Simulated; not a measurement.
## H_O (−1) in a 90-atom cell of La2O3 (P-3m1)

Wanted: the geometry of H_O at charge −1 in La2O3 (P-3m1), and the states that it brings. We take a cell of 90 host atoms with 1 O taken out and 1 H put in.

Main program and level: unnamed code; plane-wave PAW DFT, PBE; relaxation and single points of a defect supercell at fixed charge in a uniform background.

**1. Set-up**

The cell holds 90 atoms: 36 La, 53 O and 1 H. Its edges and angles: a = 11.822 Å, b = 11.822 Å, c = 12.376 Å, α = 90.0°, β = 90.0°, γ = 120.0°. It derives from La2O3 (space group P-3m1). Nearest the centre at fractional (0.667, 0.667, 0.500): H90 at 0.00 Å, La77 at 2.74 Å, La51 at 2.74 Å, La81 at 2.74 Å, La87 at 2.74 Å, La47 at 2.74 Å, La41 at 2.74 Å, O74 at 3.16 Å. The cell carries charge −1.

Known beforehand: the electronic dielectric constant, (4.91, 4.91, 4.84), and the static one, (26.30, 26.30, 27.07), from a response run on this crystal (DFPT, PBEsol) at that run's own cell.

The cell's shortest repeat is 11.8 Å.

**2. Relaxation, PBE**

Each atom starts 0.05 Å or so off its site in a random direction: a symmetric start keeps its symmetry, and would miss off-centre moves and Jahn–Teller distortions. Forces are taken at the zone centre alone. The cell holds 1 electron more than the neutral one, with a uniform background that keeps it neutral on the whole.

qm1.relax_smeared/input.yaml reads:

```yaml
crystal:
  lattice:
    - [11.82171805, -9.0e-08, 0.0]
    - [-5.91085895, 10.23790819, 0.0]
    - [0.0, 0.0, 12.37571901]
  atoms:
    - { symbol: La, position: [0.22222222, 0.11111111, 0.37631461] }
    - { symbol: La, position: [0.11111111, 0.22222222, 0.12368539] }
    - { symbol: O, position: [0.22222222, 0.11111111, 0.17734386] }
    - { symbol: O, position: [0.11111111, 0.22222222, 0.32265614] }
    - { symbol: O, position: [0.0, 0.0, 0.0] }
    - { symbol: La, position: [0.22222222, 0.11111111, 0.87631461] }
    - { symbol: La, position: [0.11111111, 0.22222222, 0.62368539] }
    - { symbol: O, position: [0.22222222, 0.11111111, 0.67734386] }
    - { symbol: O, position: [0.11111111, 0.22222222, 0.82265614] }
    - { symbol: O, position: [0.0, 0.0, 0.5] }
    - { symbol: La, position: [0.22222222, 0.44444444, 0.37631461] }
    - { symbol: La, position: [0.11111111, 0.55555556, 0.12368539] }
    - { symbol: O, position: [0.22222222, 0.44444444, 0.17734386] }
    - { symbol: O, position: [0.11111111, 0.55555556, 0.32265614] }
    - { symbol: O, position: [0.0, 0.33333333, 0.0] }
    - { symbol: La, position: [0.22222222, 0.44444444, 0.87631461] }
    - { symbol: La, position: [0.11111111, 0.55555556, 0.62368539] }
    - { symbol: O, position: [0.22222222, 0.44444444, 0.67734386] }
    - { symbol: O, position: [0.11111111, 0.55555556, 0.82265614] }
    - { symbol: O, position: [0.0, 0.33333333, 0.5] }
    - { symbol: La, position: [0.22222222, 0.77777778, 0.37631461] }
    - { symbol: La, position: [0.11111111, 0.88888889, 0.12368539] }
    - { symbol: O, position: [0.22222222, 0.77777778, 0.17734386] }
    - { symbol: O, position: [0.11111111, 0.88888889, 0.32265614] }
    - { symbol: O, position: [0.0, 0.66666667, 0.0] }
    - { symbol: La, position: [0.22222222, 0.77777778, 0.87631461] }
    - { symbol: La, position: [0.11111111, 0.88888889, 0.62368539] }
    - { symbol: O, position: [0.22222222, 0.77777778, 0.67734386] }
    - { symbol: O, position: [0.11111111, 0.88888889, 0.82265614] }
    - { symbol: O, position: [0.0, 0.66666667, 0.5] }
    - { symbol: La, position: [0.55555556, 0.11111111, 0.37631461] }
    - { symbol: La, position: [0.44444444, 0.22222222, 0.12368539] }
    - { symbol: O, position: [0.55555556, 0.11111111, 0.17734386] }
    - { symbol: O, position: [0.44444444, 0.22222222, 0.32265614] }
    - { symbol: O, position: [0.33333333, 0.0, 0.0] }
    - { symbol: La, position: [0.55555556, 0.11111111, 0.87631461] }
    - { symbol: La, position: [0.44444444, 0.22222222, 0.62368539] }
    - { symbol: O, position: [0.55555556, 0.11111111, 0.67734386] }
    - { symbol: O, position: [0.44444444, 0.22222222, 0.82265614] }
    - { symbol: O, position: [0.33333333, 0.0, 0.5] }
    - { symbol: La, position: [0.55555556, 0.44444444, 0.37631461] }
    - { symbol: La, position: [0.44444444, 0.55555556, 0.12368539] }
    - { symbol: O, position: [0.55555556, 0.44444444, 0.17734386] }
    - { symbol: O, position: [0.44444444, 0.55555556, 0.32265614] }
    - { symbol: O, position: [0.33333333, 0.33333333, 0.0] }
    - { symbol: La, position: [0.55555556, 0.44444444, 0.87631461] }
    - { symbol: La, position: [0.44444444, 0.55555556, 0.62368539] }
    - { symbol: O, position: [0.55555556, 0.44444444, 0.67734386] }
    - { symbol: O, position: [0.44444444, 0.55555556, 0.82265614] }
    - { symbol: O, position: [0.33333333, 0.33333333, 0.5] }
    - { symbol: La, position: [0.55555556, 0.77777778, 0.37631461] }
    - { symbol: La, position: [0.44444444, 0.88888889, 0.12368539] }
    - { symbol: O, position: [0.55555556, 0.77777778, 0.17734386] }
    - { symbol: O, position: [0.44444444, 0.88888889, 0.32265614] }
    - { symbol: O, position: [0.33333333, 0.66666667, 0.0] }
    - { symbol: La, position: [0.55555556, 0.77777778, 0.87631461] }
    - { symbol: La, position: [0.44444444, 0.88888889, 0.62368539] }
    - { symbol: O, position: [0.55555556, 0.77777778, 0.67734386] }
    - { symbol: O, position: [0.44444444, 0.88888889, 0.82265614] }
    - { symbol: O, position: [0.33333333, 0.66666667, 0.5] }
    - { symbol: La, position: [0.88888889, 0.11111111, 0.37631461] }
    - { symbol: La, position: [0.77777778, 0.22222222, 0.12368539] }
    - { symbol: O, position: [0.88888889, 0.11111111, 0.17734386] }
    - { symbol: O, position: [0.77777778, 0.22222222, 0.32265614] }
    - { symbol: O, position: [0.66666667, 0.0, 0.0] }
    - { symbol: La, position: [0.88888889, 0.11111111, 0.87631461] }
    - { symbol: La, position: [0.77777778, 0.22222222, 0.62368539] }
    - { symbol: O, position: [0.88888889, 0.11111111, 0.67734386] }
    - { symbol: O, position: [0.77777778, 0.22222222, 0.82265614] }
    - { symbol: O, position: [0.66666667, 0.0, 0.5] }
    - { symbol: La, position: [0.88888889, 0.44444444, 0.37631461] }
    - { symbol: La, position: [0.77777778, 0.55555556, 0.12368539] }
    - { symbol: O, position: [0.88888889, 0.44444444, 0.17734386] }
    - { symbol: O, position: [0.77777778, 0.55555556, 0.32265614] }
    - { symbol: O, position: [0.66666667, 0.33333333, 0.0] }
    - { symbol: La, position: [0.88888889, 0.44444444, 0.87631461] }
    - { symbol: La, position: [0.77777778, 0.55555556, 0.62368539] }
    - { symbol: O, position: [0.88888889, 0.44444444, 0.67734386] }
    - { symbol: O, position: [0.77777778, 0.55555556, 0.82265614] }
    - { symbol: O, position: [0.66666667, 0.33333333, 0.5] }
    - { symbol: La, position: [0.88888889, 0.77777778, 0.37631461] }
    - { symbol: La, position: [0.77777778, 0.88888889, 0.12368539] }
    - { symbol: O, position: [0.88888889, 0.77777778, 0.17734386] }
    - { symbol: O, position: [0.77777778, 0.88888889, 0.32265614] }
    - { symbol: O, position: [0.66666667, 0.66666667, 0.0] }
    - { symbol: La, position: [0.88888889, 0.77777778, 0.87631461] }
    - { symbol: La, position: [0.77777778, 0.88888889, 0.62368539] }
    - { symbol: O, position: [0.88888889, 0.77777778, 0.67734386] }
    - { symbol: O, position: [0.77777778, 0.88888889, 0.82265614] }
    - { symbol: H, position: [0.66666667, 0.66666667, 0.5] }
  host:
    repeats: [3, 3, 2]
    atoms:
      - { symbol: La, position: [0.66666667, 0.33333333, 0.75262921] }
      - { symbol: La, position: [0.33333333, 0.66666667, 0.24737079] }
      - { symbol: O, position: [0.66666667, 0.33333333, 0.35468773] }
      - { symbol: O, position: [0.33333333, 0.66666667, 0.64531227] }
      - { symbol: O, position: [0.0, 0.0, 0.0] }
total_charge: -1
basis:
  ecutwfc: 420
  xc_grid: 2
hamiltonian:
  xc: pbe
  pseudopotentials: { kind: paw, paw: { folder: soft_1 } }
kpoints:
  mp_grid: { grid: [1, 1, 1] }
scf:
  occupations: { method: fermi_dirac, width: 0.01 }
  max_iter: 60
output:
  forces: true
  charged_corrections:
    epsilon: [4.91, 4.91, 4.84]
    static_epsilon: [26.3, 26.3, 27.07]
    defect_position: [0.666667, 0.666667, 0.5]
relax:
  f_tol: 0.01
  max_steps: 80
  random_displacement: { amplitude: 0.05, seed: 830 }
checkpoint:
  write: "../qm1.relax_smeared.run"
  compress: false
  write_wavefunctions: true
  write_every: 100000
```

Launch:

```bash
> dft run input.yaml --threads 4 --pin off --max-ram 11304MiB --backend cpu --events-out ev --progress --plain --runs-dir out
```

Numbers of over 12 decimals in the logs are rounded to 6 here.

Output:

```text
[... repeated set-up lines and file paths are left out, and long positions are rounded to six places ...]
Engine: dft, aarch64-unknown-linux-gnu
Pseudopotentials: kind: paw
Pseudopotential: La, paw, valence charge 11, recommended cutoff 420 eV (normal), soft_1/La.paw
Pseudopotential: O, paw, valence charge 6, recommended cutoff 420 eV (normal), soft_1/O.paw
Pseudopotential: H, paw, valence charge 1, recommended cutoff 420 eV (normal), soft_1/H.paw
Functional definition: PBE
  parameter kappa = 0.804
  parameter beta = 0.066725
  exchange = pbe_x(kappa = kappa, mu = beta*pi^2/3)
  correlation = pbe_c(beta = beta)
Crystal: 90 atoms, lattice volume = 1497.829 Å³
Basis set: ecut = 420 eV, 29333 PW (Γ), exchange–correlation on 160×160×180 points (8 copies of the dense FFT grid, shifted against one another)
Bands: 448, of which v1, the nominal top of the filled ones, is band 358 counted from 1 (357 counted from 0)
Symmetry: 1 space group operations
k-points: 1
Non-local potential: La, projectors of the file, l = 0: 3, l = 1: 2, l = 2: 2, l = 3: 3
Non-local potential: O, projectors of the file, l = 0: 2, l = 1: 2, l = 2: 1
Non-local potential: H, projectors of the file, l = 0: 2, l = 1: 1
PAW form: soft (Blöchl's): semilocal exchange-correlation on the pseudo side does not see the compensation charge
PAW one-centre angular grid: La, 590 points (default); XC on 64 Gauss nodes
PAW one-centre angular grid: O, 110 points (default); XC on 64 Gauss nodes
PAW one-centre angular grid: H, 110 points (default); XC on 64 Gauss nodes
Initial density: superposition of atomic densities (chi_scale 0.1, normalization cell, long waves kept (reshape's long-wave potential 0.33 eV rms))
Initial wavefunctions: pseudopotential atomic-orbital guess
Functional: x = pbe(κ = 0.804, μ = 0.219515), c = pbe(β = 0.066725)
SCF iter   1: F=—  HF=-255267.694713 eV  |F-HF|=—  |Δ(HF+E_count)|=         —  Δρ=6.90e-2  dr2=8.63e1  ethr=3.10e-3  ⟨swp⟩=7.0  Hψ=1740  notcnv=0  defer=51
preconditioner: auto → Resta (q_TF=auto, 2.412 Å⁻¹)  ε∞=5.7  [insulator: Δε(μ)=0.051 eV  Ē_g=11.262 eV  σ=0.010 eV  W_gap=0.85  n_scr=362 (ndim 8)  ℏωp=24.3 eV  f_vac=0.000  D(μ)=27.19/eV (n_scr^D=144)  ε∞_Penn≈5.7]
SCF iter   2: F=—  HF=-255257.944264 eV  |F-HF|=—  |Δ(HF+E_count)|=    9.75e0  Δρ=3.02e-2  dr2=2.36e1  ethr=3.10e-3  ⟨swp⟩=4.0  Hψ=843  notcnv=0  defer=80
SCF iter   3: F=—  HF=-255255.897985 eV  |F-HF|=—  |Δ(HF+E_count)|=    2.05e0  Δρ=1.74e-2  dr2=8.58e0  ethr=3.10e-3  ⟨swp⟩=5.0  Hψ=815  notcnv=0  defer=80
SCF iter   4: F=—  HF=-255256.079922 eV  |F-HF|=—  |Δ(HF+E_count)|=   1.82e-1  Δρ=9.11e-3  dr2=3.52e0  ethr=1.20e-3  ⟨swp⟩=7.0  Hψ=713  notcnv=0  defer=80
SCF iter   5: F=—  HF=-255255.751954 eV  |F-HF|=—  |Δ(HF+E_count)|=   3.28e-1  Δρ=4.09e-3  dr2=9.87e-1  ethr=4.91e-4  ⟨swp⟩=9.0  Hψ=581  notcnv=0  defer=79
SCF iter   6: F=—  HF=-255255.910523 eV  |F-HF|=—  |Δ(HF+E_count)|=   1.59e-1  Δρ=5.76e-3  dr2=2.50e0  ethr=1.38e-4  ⟨swp⟩=10.0  Hψ=852  notcnv=0  defer=76  recentre
SCF iter   7: F=—  HF=-255255.785571 eV  |F-HF|=—  |Δ(HF+E_count)|=   1.25e-1  Δρ=2.42e-3  dr2=4.69e-1  ethr=1.38e-4  ⟨swp⟩=11.0  Hψ=607  notcnv=0  defer=76
SCF iter   8: F=—  HF=-255255.787678 eV  |F-HF|=—  |Δ(HF+E_count)|=   2.11e-3  Δρ=1.06e-3  dr2=8.07e-2  ethr=6.54e-5  ⟨swp⟩=6.0  Hψ=721  notcnv=0  defer=76
SCF iter   9: F=—  HF=-255255.791976 eV  |F-HF|=—  |Δ(HF+E_count)|=   4.30e-3  Δρ=1.16e-3  dr2=6.06e-2  ethr=1.13e-5  ⟨swp⟩=8.0  Hψ=589  notcnv=0  defer=77
SCF iter  10: F=—  HF=-255255.792340 eV  |F-HF|=—  |Δ(HF+E_count)|=   3.64e-4  Δρ=6.05e-4  dr2=3.28e-2  ethr=8.46e-6  ⟨swp⟩=9.0  Hψ=470  notcnv=0  defer=76
SCF iter  11: F=—  HF=-255255.790768 eV  |F-HF|=—  |Δ(HF+E_count)|=   1.57e-3  Δρ=2.44e-4  dr2=3.39e-3  ethr=4.59e-6  ⟨swp⟩=5.0  Hψ=410  notcnv=0  defer=76
SCF iter  12: F=—  HF=-255255.790887 eV  |F-HF|=—  |Δ(HF+E_count)|=   1.19e-4  Δρ=1.39e-4  dr2=9.13e-4  ethr=4.73e-7  ⟨swp⟩=4.0  Hψ=436  notcnv=0  defer=76
SCF iter  13: F=—  HF=-255255.791579 eV  |F-HF|=—  |Δ(HF+E_count)|=   6.91e-4  Δρ=3.23e-5  dr2=4.95e-5  ethr=1.28e-7  ⟨swp⟩=4.0  Hψ=855  notcnv=0  defer=76
SCF iter  14: F=—  HF=-255255.791587 eV  |F-HF|=—  |Δ(HF+E_count)|=   8.00e-6  Δρ=3.01e-5  dr2=3.90e-5  ethr=6.92e-9  ⟨swp⟩=3.0  Hψ=647  notcnv=0  defer=76
SCF iter  15: F=-255255.791586 eV  HF=-255255.791586 eV  |F-HF|=1.38e-7  |Δ(HF+E_count)|=   8.07e-7  Δρ=6.14e-6  dr2=1.13e-6  ethr=3.49e-10  ⟨swp⟩=6.0  Hψ=1589  notcnv=0
SCF 1 converged in 15 iterations: F = -255255.791586 eV  dr2 = 1.13e-6
  greatest PAW one-centre occupation: 0.971 electrons in one spin orbital (limit 2), on the La atom at site 11 (counted from 0), in its partial waves of l = 0
relax step   1: F+E_penalty+E_count = -255255.79158569 eV  Δ(F+E_penalty+E_count) = +0.000e0 eV  max|allowed force component| = 1.531e0 eV/Å  Δτ_max = 0.0000 Å  (15 SCF iters, dr2 threshold 2.50e-6 eV, accepted)
[... the SCF cycles and remarks between the steps are left out from here to the last step ...]
relax step   2: F+E_penalty+E_count = -255256.42125207 eV  Δ(F+E_penalty+E_count) = -6.297e-1 eV  max|allowed force component| = 1.523e0 eV/Å  Δτ_max = 0.1981 Å  (8 SCF iters, dr2 threshold 1.00e-4 eV, accepted)
relax step   3: F+E_penalty+E_count = -255257.14339543 eV  Δ(F+E_penalty+E_count) = -7.221e-1 eV  max|allowed force component| = 4.262e-1 eV/Å  Δτ_max = 0.1113 Å  (7 SCF iters, dr2 threshold 1.00e-4 eV, accepted)
relax step   4: F+E_penalty+E_count = -255257.29620420 eV  Δ(F+E_penalty+E_count) = -1.528e-1 eV  max|allowed force component| = 2.300e-1 eV/Å  Δτ_max = 0.0341 Å  (7 SCF iters, dr2 threshold 1.42e-5 eV, accepted)
relax step   5: F+E_penalty+E_count = -255257.36238028 eV  Δ(F+E_penalty+E_count) = -6.618e-2 eV  max|allowed force component| = 1.838e-1 eV/Å  Δτ_max = 0.0251 Å  (8 SCF iters, dr2 threshold 4.14e-6 eV, accepted)
relax step   6: F+E_penalty+E_count = -255257.38479006 eV  Δ(F+E_penalty+E_count) = -2.241e-2 eV  max|allowed force component| = 1.741e-1 eV/Å  Δτ_max = 0.0298 Å  (7 SCF iters, dr2 threshold 9.83e-6 eV, accepted)
relax step   7: F+E_penalty+E_count = -255257.41036379 eV  Δ(F+E_penalty+E_count) = -2.557e-2 eV  max|allowed force component| = 9.672e-2 eV/Å  Δτ_max = 0.0170 Å  (5 SCF iters, dr2 threshold 1.94e-5 eV, accepted)
relax step   8: F+E_penalty+E_count = -255257.43070926 eV  Δ(F+E_penalty+E_count) = -2.035e-2 eV  max|allowed force component| = 5.286e-2 eV/Å  Δτ_max = 0.0217 Å  (8 SCF iters, dr2 threshold 2.89e-6 eV, accepted)
relax step   9: F+E_penalty+E_count = -255257.44413055 eV  Δ(F+E_penalty+E_count) = -1.342e-2 eV  max|allowed force component| = 8.485e-2 eV/Å  Δτ_max = 0.0293 Å  (9 SCF iters, dr2 threshold 8.34e-7 eV, accepted)
relax step  10: F+E_penalty+E_count = -255257.45186520 eV  Δ(F+E_penalty+E_count) = -7.735e-3 eV  max|allowed force component| = 6.406e-2 eV/Å  Δτ_max = 0.0092 Å  (6 SCF iters, dr2 threshold 2.15e-6 eV, accepted)
relax step  11: F+E_penalty+E_count = -255257.45708496 eV  Δ(F+E_penalty+E_count) = -5.220e-3 eV  max|allowed force component| = 4.495e-2 eV/Å  Δτ_max = 0.0161 Å  (7 SCF iters, dr2 threshold 2.34e-6 eV, accepted)
relax step  12: F+E_penalty+E_count = -255257.45903225 eV  Δ(F+E_penalty+E_count) = -1.947e-3 eV  max|allowed force component| = 2.466e-2 eV/Å  Δτ_max = 0.0071 Å  (7 SCF iters, dr2 threshold 9.95e-7 eV, accepted)
relax step  13: F+E_penalty+E_count = -255257.46014816 eV  Δ(F+E_penalty+E_count) = -1.116e-3 eV  max|allowed force component| = 1.310e-2 eV/Å  Δτ_max = 0.0042 Å  (7 SCF iters, dr2 threshold 1.83e-7 eV, accepted)
SCF iter   1: F=—  HF=-255257.460109 eV  |F-HF|=—  |Δ(HF+E_count)|=         —  Δρ=1.79e-4  dr2=3.88e-4  ethr=6.55e-7  ⟨swp⟩=5.0  Hψ=1074  notcnv=0  defer=78
SCF iter   2: F=—  HF=-255257.460041 eV  |F-HF|=—  |Δ(HF+E_count)|=   6.73e-5  Δρ=9.10e-5  dr2=8.99e-5  ethr=5.42e-8  ⟨swp⟩=3.0  Hψ=833  notcnv=0  defer=78
SCF iter   3: F=—  HF=-255257.460579 eV  |F-HF|=—  |Δ(HF+E_count)|=   5.38e-4  Δρ=5.21e-5  dr2=4.00e-5  ethr=1.26e-8  ⟨swp⟩=2.0  Hψ=676  notcnv=0  defer=78
SCF iter   4: F=—  HF=-255257.460574 eV  |F-HF|=—  |Δ(HF+E_count)|=   5.30e-6  Δρ=1.13e-5  dr2=2.34e-6  ethr=5.59e-9  ⟨swp⟩=2.0  Hψ=647  notcnv=0  defer=78
SCF iter   5: F=—  HF=-255257.460574 eV  |F-HF|=—  |Δ(HF+E_count)|=   3.03e-7  Δρ=6.25e-6  dr2=5.96e-7  ethr=3.26e-10  ⟨swp⟩=2.0  Hψ=690  notcnv=0  defer=78
SCF iter   6: F=-255257.460574 eV  HF=-255257.460574 eV  |F-HF|=1.55e-8  |Δ(HF+E_count)|=   1.86e-8  Δρ=2.23e-6  dr2=6.99e-8  ethr=1.40e-11  ⟨swp⟩=3.0  Hψ=1788  notcnv=0
SCF 14 converged in 6 iterations: F = -255257.460574 eV  dr2 = 6.99e-8
relax step  14: F+E_penalty+E_count = -255257.46057437 eV  Δ(F+E_penalty+E_count) = -4.262e-4 eV  max|allowed force component| = 8.852e-3 eV/Å  Δτ_max = 0.0043 Å  (6 SCF iters, accepted)
NSCF: frozen V_eff on 1 k-points
the band table was solved once a step of the walk had ended and its energy, with any forces and stress, was formed, with the checks that follow a solve (2378 applications of the Hamiltonian). They found nothing against the state; [...]
SCF converged after 6 iterations
Free energy (F): -255257.460574 eV
Harris-Foulkes:  -255257.460574 eV  (|F-HF|=1.55e-8)
Internal energy: -255257.460574 eV  (E = F + TS)
E sigma→0 (E₀):  -255257.460574 eV
Fermi energy:    13.010879 eV
--- Per-component energies (eV) ---
  E_band       = -371.021022
  E_kinetic    = 15707.930385
  E_local      = -27440.732470  (includes V_loc(G=0)·N_el)
  E_nonlocal   = 5915.772547
  E_hartree    = 10266.092907
  E_xc         = -9017.391041
  E_vxc        = -10164.344442  (∫ρ·V_xc dr)
  E_paw        = -203619.435137  (= ΣΔE_a)
  E_vpaw       = -4921.874640  (= ΣTr[D̂ρ^β])
  E_aug_tail   = 0.039120  (compensation charges beyond the density's cutoff)
  E_ewald      = -47069.736885
  E_smearing   = -0.000000  (= −TS)
  E_closure    = -0.000000  (closes the sum)
  E_deformation_potential = -20.134787  (in the stress; not in F)
  Σ components = -255257.460574   (vs F -255257.460574, Δ=0.00e0)
--- Forces (eV/Å), atoms counted from 1 ---
  atom   1  La    -0.00299541     0.00506184     0.00052428
  atom   2  La     0.00129762     0.00428875     0.00310425
  [... 38 atoms left out ...]
  atom  41  La    -0.00298404     0.00198411    -0.00120529
  [... 5 atoms left out ...]
  atom  47  La    -0.00452781    -0.00070864    -0.00072854
  atom  48  O      0.00071789    -0.00026755    -0.00099549
  [... 2 atoms left out ...]
  atom  51  La     0.00238520     0.00003110    -0.00250241
  [... 6 atoms left out ...]
  atom  58  O      0.00082872     0.00242483    -0.00379483
  [... 15 atoms left out ...]
  atom  74  O     -0.00182827    -0.00075254     0.00384394
  [... 2 atoms left out ...]
  atom  77  La    -0.00216209    -0.00275012     0.00067710
  [... 3 atoms left out ...]
  atom  81  La    -0.00167007    -0.00330091    -0.00151413
  [... 5 atoms left out ...]
  atom  87  La     0.00325381     0.00453095    -0.00244309
  [... 2 atoms left out ...]
  atom  90  H      0.00024628    -0.00033289     0.00010552
  max |Σ_I F_I| component: 1.06e-5 eV/Å
--- Charged-cell corrections in eV (Makov–Payne, q = -1.000 e, ε = [26.300, 26.300, 27.070]) ---
  F (periodic)     = -255257.460574  (uncorrected; the corrections below are reported, never added to it)
  E_corr1          = +0.067539  (monopole, q²α_M/2ε̄L, of the cell on which ε is isotropic)
  F Makov-Payne    = -255257.393035  (F + E_corr1; no measured alignment; for a localised charge, not one spread in a band: unchecked)
  no potential alignment in this run, which stands beside a crystal: run the host's input off dft write-host-input, and read the two finished runs by dft place-levels (neither reads a slab, a wire or a sheet, whose cell leaves a vacuum)
--- Band table (eV) ---
  k-point 0: bands = ["-20.4834", "-20.3978", "-20.3692", "-20.3686", [... 440 left out ...] "14.5711", "14.5773", "14.5775", "14.5778"]
--- Relaxed structure (14 steps of the walk, 14 accepted, 0 SCFs on fresh bases) ---
  F+E_penalty+E_count = -255257.46057437 eV   max|allowed force component| = 8.852e-3 eV/Å
  atoms:
    - { symbol: La, position: [0.221866, 0.111579, 0.375877] }
    - { symbol: La, position: [0.111195, 0.222979, 0.123548] }
    [... 38 atoms left out ...]
    - { symbol: La, position: [0.551079, 0.436017, 0.373784] }
    [... 5 atoms left out ...]
    - { symbol: La, position: [0.435337, 0.554001, 0.627035] }
    - { symbol: O, position: [0.555703, 0.451372, 0.668456] }
    [... 2 atoms left out ...]
    - { symbol: La, position: [0.551411, 0.782035, 0.373813] }
    [... 6 atoms left out ...]
    - { symbol: O, position: [0.562486, 0.777607, 0.668385] }
    [... 15 atoms left out ...]
    - { symbol: O, position: [0.775454, 0.558413, 0.328506] }
    [... 2 atoms left out ...]
    - { symbol: La, position: [0.779346, 0.548200, 0.626908] }
    [... 3 atoms left out ...]
    - { symbol: La, position: [0.897134, 0.781766, 0.373731] }
    [... 5 atoms left out ...]
    - { symbol: La, position: [0.785220, 0.897889, 0.627147] }
    [... 2 atoms left out ...]
    - { symbol: H, position: [0.666638, 0.666671, 0.498657] }
```

Elapsed: 4.8 min, on 4 threads of Arm Neoverse V1, shared host; peak memory 2.4 GiB.

[end of part 1 of 2]

[Logs are printed without paths, hosts, clocks, repeated set-up lines and the standing remarks that a program may print on its own settings, such as how far it seeks lower states.]

[Hosts, paths, dates, database ids (printed as entryN), source tags and the programs' standing remarks are cut or masked in the printed files.]

[A defect's name tells the site on which it was built; relaxed atoms can leave that site.]

[For some hosts the program warned that the k-mesh of the response run may be too coarse for force constants and the static dielectric constant; such warnings are not shown here.]
